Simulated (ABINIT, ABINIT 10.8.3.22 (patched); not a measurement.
# A GW chain in ABINIT: Be2C (Fm-3m)

Wanted: ground state, empty states, screening and self-energy for Be2C (Fm-3m).

Calculated with ABINIT 10.8.3.22 (patched build); PBE and many-body steps on it, plane waves.

The database entry behind the starting cell differs from later determinations by our own check (0.1 to 0.3 % short, probably kX units), so it need not match the best structure at ambient conditions.

## Step 1: Set-up

Symmetry: Fm-3m, No. 225, cubic system. The conventional cell has a = 4.330 Å, b = 4.330 Å, c = 4.330 Å, α = 90.00°, β = 90.00°, γ = 90.00°. Nearest to Be lie 4 C at 1.87 Å. C has 8 Be at 1.87 Å nearest. Farther neighbours are not listed.

Coordinates:

```cif
data_structure
_symmetry_space_group_name_H-M 'Fm-3m'
_symmetry_Int_Tables_number 225
_cell_length_a 4.3300
_cell_length_b 4.3300
_cell_length_c 4.3300
_cell_angle_alpha 90.000
_cell_angle_beta 90.000
_cell_angle_gamma 90.000
_cell_volume 81.18
loop_
_atom_site_label
_atom_site_type_symbol
_atom_site_symmetry_multiplicity
_atom_site_Wyckoff_symbol
_atom_site_fract_x
_atom_site_fract_y
_atom_site_fract_z
_atom_site_occupancy
Be1 Be 8 c 0.25000 0.75000 0.75000 1
C1 C 4 a 0.00000 0.00000 0.00000 1
```

The cell and positions come from the Crystallography Open Database and are kept as given unless a step says otherwise.

## Step 2: Ground state

This step: ABINIT 10.8.3.22 (patched build); DFT, PBE, plane waves, norm-conserving pseudopotentials.

The ground-state density comes first.

Input file run.abi:

```
acell 3*1.0 Angstrom
rprim 
  -0.000000000000 2.165000000000 2.165000000000
  2.165000000000 -0.000000000000 2.165000000000
  2.165000000000 2.165000000000 -0.000000000000
ntypat 2
znucl 4 6
natom 3
typat 1 1 2
xred 
  0.250000000000 0.250000000000 0.250000000000
  0.750000000000 0.750000000000 0.750000000000
  0.000000000000 0.000000000000 0.000000000000
pp_dirpath "pseudos"
pseudos "Be.upf, C.upf"
ecut 38
ngkpt 8 8 8
nshiftk 1
shiftk 0 0 0
kptopt 1
chksymbreak 0
nband 11
occopt 1
tolvrs 1e-10
nstep 60
prtwf 0
optforces 0
optstress 0
indata_prefix "in"
outdata_prefix "out"
tmpdata_prefix "tmp"
```

Launch:

```console
abinit run.abi > log
```

Numbers of over 12 decimals in the logs are rounded to 6 here.

What it wrote:

```text
.Version 10.8.3.22 of ABINIT. v10.8.2 released Aug 2026.

 Symmetries : space group Fm -3 m (#225); Bravais cF (face-center cubic)
================================================================================
 Values of the parameters that define the memory need of the present run
     intxc =       0    ionmov =       0      iscf =       7    lmnmax =       4
     lnmax =       4     mgfft =      36  mpssoang =       2    mqgrid =    3001
     natom =       3  nloc_mem =       1    nspden =       1   nspinor =       1
    nsppol =       1      nsym =      48    n1xccc =    2501    ntypat =       2
    occopt =       1   xclevel =       2
-    mband =          11        mffmem =           1         mkmem =          29
       mpw =        1543          nfft =       46656          nkpt =          29
================================================================================
  Rough estimation (10% accuracy) of disk space for files :
================================================================================

--------------------------------------------------------------------------------
------------- Echo of variables that govern the present computation ------------
--------------------------------------------------------------------------------
 -outvars: echo values of preprocessed input variables --------
            acell      1.8897261259E+00  1.8897261259E+00  1.8897261259E+00 Bohr

      chksymbreak           0
             ecut      3.80000000E+01 Hartree
-          fftalg         112

              ixc     -101130
              kpt      0.00000000E+00  0.00000000E+00  0.00000000E+00
                       1.25000000E-01  0.00000000E+00  0.00000000E+00
                       2.50000000E-01  0.00000000E+00  0.00000000E+00
                       3.75000000E-01  0.00000000E+00  0.00000000E+00
                       5.00000000E-01  0.00000000E+00  0.00000000E+00
                       1.25000000E-01  1.25000000E-01  0.00000000E+00
                       2.50000000E-01  1.25000000E-01  0.00000000E+00
                       3.75000000E-01  1.25000000E-01  0.00000000E+00
                       5.00000000E-01  1.25000000E-01  0.00000000E+00
   [... 18 further rows ...]
                      -3.75000000E-01  5.00000000E-01  1.25000000E-01
                      -2.50000000E-01  5.00000000E-01  2.50000000E-01
         kptrlatt        8    0    0      0    8    0      0    0    8
          kptrlen      4.62872898E+01
P           mkmem          29
            natom           3
            nband          11
            ngfft          36      36      36
             nkpt          29
            nstep          60
             nsym          48
           ntypat           2
              occ      2.000000  2.000000  2.000000  2.000000  2.000000  2.000000
                       0.000000  0.000000  0.000000  0.000000  0.000000
        optforces           0
        optstress           0
            prtwf           0
            rprim     -0.0000000000E+00  2.1650000000E+00  2.1650000000E+00
[...]
spgroup         225

           tolvrs      1.00000000E-10

             xred      2.5000000000E-01  2.5000000000E-01  2.5000000000E-01
[...]
znucl        4.00000    6.00000

================================================================================

 chkinp: Checking input parameters for consistency.

================================================================================
== DATASET  1 ==================================================================
-   mpi_nproc: 1, omp_nthreads: -1 (-1 if OMP is not activated)

--- !DatasetInfo
iteration_state: {dtset: 1, }
dimensions: {natom: 3, nkpt: 29, mband: 11, nsppol: 1, nspinor: 1, nspden: 1, mpw: 1543, }
cutoff_energies: {ecut:  38.0, pawecutdg:  -1.0, }
electrons: {nelect:   1.20000000E+01, charge:   0.00000000E+00, occopt:   1.00000000E+00, tsmear:   1.00000000E-02, }

 Real(R)+Recip(G) space primitive vectors, cartesian coordinates (Bohr,Bohr^-1):
 R(1)=  0.0000000  4.0912571  4.0912571  G(1)= -0.1222118  0.1222118  0.1222118
 R(2)=  4.0912571  0.0000000  4.0912571  G(2)=  0.1222118 -0.1222118  0.1222118
 R(3)=  4.0912571  4.0912571  0.0000000  G(3)=  0.1222118  0.1222118 -0.1222118
 Unit cell volume ucvol=  1.3696207E+02 bohr^3
 Angles (23,13,12)=  6.00000000E+01  6.00000000E+01  6.00000000E+01 degrees

 getcut: wavevector=  0.0000  0.0000  0.0000  ngfft=  36  36  36
         ecut(hartree)=     38.000   => boxcut(ratio)=   2.24220

 getcut : COMMENT -
  Note that boxcut > 2.2 ; recall that boxcut=Gcut(box)/Gcut(sphere) = 2
  is sufficient for exact treatment of convolution.
  Such a large boxcut is a waste : you could raise ecut
  e.g. ecut=   47.760760 Hartrees makes boxcut=2

--- Pseudopotential description ------------------------------------------------
- Be Generated using ONCVPSP code by D. R. Hamann
-  4.00000   4.00000  171031                  znucl, zion, pspdat
12 -101130 1 -1 1358                          pspcod,pspxc,lmax,lloc,mmax
     nproj     2     2
  pspatm : epsatm=    3.09777737
         --- l  ekb(1:nproj) -->
[...]
pspatm: atomic psp has been read  and splines computed

- C Generated using ONCVPSP code by D. R. Hamann
-  6.00000   4.00000  171031                  znucl, zion, pspdat
12 -101130 1 -1 1248                          pspcod,pspxc,lmax,lloc,mmax
     nproj     2     2
  pspatm : epsatm=    4.31346680
         --- l  ekb(1:nproj) -->
[...]
pspatm: atomic psp has been read  and splines computed

   1.26108258E+02                                ecore*ucvol(ha*bohr**3)
--------------------------------------------------------------------------------

_setup2: Arith. and geom. avg. npw (full set) are    1532.420    1532.402

================================================================================

--- !BeginCycle
iteration_state: {dtset: 1, }
solver: {iscf: 7, nstep: 60, nline: 4, wfoptalg: 0, }
tolerances: {tolvrs: 1.00E-10, }

     iter   Etot(hartree)      deltaE(h)  residm     vres2
 ETOT  1  -33.876327774370    -3.388E+01 1.415E-01 2.865E+02
 ETOT  2  -33.937921839514    -6.159E-02 3.205E-03 1.188E+02
 ETOT  3  -33.958810417923    -2.089E-02 2.752E-02 2.634E-01
 ETOT  4  -33.958859486374    -4.907E-05 1.546E-03 5.140E-03
 ETOT  5  -33.958859744607    -2.582E-07 5.796E-04 1.305E-04
 ETOT  6  -33.958859755114    -1.051E-08 1.151E-03 9.206E-07
 ETOT  7  -33.958859755224    -1.107E-10 1.842E-04 3.145E-08
 ETOT  8  -33.958859755230    -5.244E-12 4.699E-04 2.212E-10
 ETOT  9  -33.958859755229     2.984E-13 5.593E-05 4.791E-13

 At SCF step    9       vres2   =  4.79E-13 < tolvrs=  1.00E-10 =>converged.

--- !ResultsGS
iteration_state: {dtset: 1, }
comment   : Summary of ground state results
lattice_vectors:
- [ -0.0000000,   4.0912571,   4.0912571, ]
- [  4.0912571,  -0.0000000,   4.0912571, ]
- [  4.0912571,   4.0912571,  -0.0000000, ]
lattice_lengths: [   5.78591,    5.78591,    5.78591, ]
lattice_angles: [ 60.000,  60.000,  60.000, ] # degrees, (23, 13, 12)
lattice_volume:   1.3696207E+02
convergence: {deltae:  2.984E-13, res2:  4.791E-13, residm:  5.593E-05, diffor:  0.000E+00, }
etotal    :  -3.39588598E+01
entropy   :   0.00000000E+00
fermie    :   2.94541807E-01
cartesian_stress_tensor: null
pressure_GPa: null
xred      :
- [  2.5000E-01,   2.5000E-01,   2.5000E-01, Be]
- [  7.5000E-01,   7.5000E-01,   7.5000E-01, Be]
- [  0.0000E+00,   0.0000E+00,   0.0000E+00,  C]
cartesian_forces: null
force_length_stats: {min: null, max: null, mean: null, }

 Integrated electronic density in atomic spheres:
 ------------------------------------------------
 Atom  Sphere_radius  Integrated_density
[...]
3        2.00000          4.16436411
================================================================================

 ----iterations are completed or convergence reached----

 Mean square residual over all n,k,spin=   21.774E-08; max=  55.930E-06
 reduced coordinates (array xred) for    3 atoms
       0.250000000000      0.250000000000      0.250000000000
       0.750000000000      0.750000000000      0.750000000000
       0.000000000000      0.000000000000      0.000000000000
 rms dE/dt=  0.0000E+00; max dE/dt=  0.0000E+00; dE/dt below (all hartree)
    1       0.000000000000      0.000000000000      0.000000000000
    2       0.000000000000      0.000000000000      0.000000000000
    3       0.000000000000      0.000000000000      0.000000000000

 cartesian coordinates (angstrom) at end:
    1      1.082500     1.082500     1.082500
    2      3.247500     3.247500     3.247500
    3      0.000000     0.000000     0.000000
 length scales=  1.889726125908  1.889726125908  1.889726125908 bohr
              =  1.000000000000  1.000000000000  1.000000000000 angstroms
 prteigrs : about to open file out_EIG
 Fermi (or HOMO) energy (hartree) =   0.29454   Average Vxc (hartree)=  -0.43701
 Eigenvalues (hartree) for nkpt=  29  k points:
 kpt#   1, nband= 11, wtk=  0.00195, kpt=  0.0000  0.0000  0.0000 (reduced coord)
  -3.36647   -3.36509   -0.25755    0.29454    0.29454    0.29454    0.44785    0.44785
   0.44785    0.54267    0.77960
 prteigrs : prtvol=0 or 1, do not print more k-points.

--- !EnergyTerms
iteration_state     : {dtset: 1, }
comment             : Components of total free energy in Hartree
kinetic             :  2.17259449550188E+01
hartree             :  4.81700641308837E+00
xc                  : -7.11266703448493E+00
Ewald energy        : -1.87148307518266E+01
psp_core            :  9.20753181585837E-01
local_psp           : -1.75604525481347E+01
non_local_psp       : -1.80346139704760E+01
total_energy        : -3.39588597552293E+01
total_energy_eV     : -9.24067649272643E+02
band_energy         : -1.29967872574007E+01

== END DATASET(S) ==============================================================
================================================================================

 -outvars: echo values of variables after computation  --------
           etotal     -3.3958859755E+01
            nband          11
             nkpt          29
          spgroup         225
 [... the other variables as echoed above ...]

 Calculation completed.
```

It took 19 s on 1 MPI rank of Intel Xeon Platinum 8259CL at 2.50GHz (Skylake/Cascade Lake), shared host; peak memory 0.07 GiB.

This step gave:

* total energy: -924.0676 eV
* gap: 1.174 eV
* k of the valence top: 0, 0, 0
* k of the conduction bottom: 0.5, 0.5, 0
* least direct gap: 4.172 eV

The gap is indirect, with the least direct gap 3.00 eV higher.

(Continued in part 2 of 3.)

[Paths, hosts, dates, memory and timing lines, banners, echoed tables and standing remarks are left out of the program output.]

[Logs are printed without paths, hosts, clocks, repeated set-up lines and the standing remarks that a program may print on its own settings, such as how far it seeks lower states.]

[Runs of the session that timed out or met a known fault of the program may be left out.]

[Hosts, paths, dates, database ids (printed as entryN), source tags and the programs' standing remarks are cut or masked in the printed files.]

[G0W0 gaps are taken among the corrected bands and points alone; a level outside them can change the order at an edge.]

[Where the unnamed code stands beside ABINIT at settings called matched, ABINIT's density can come from a denser mesh and the files from another edition; pairs whose starting gaps differed by over 0.03 eV were left out, so agreement reads better than it is.]
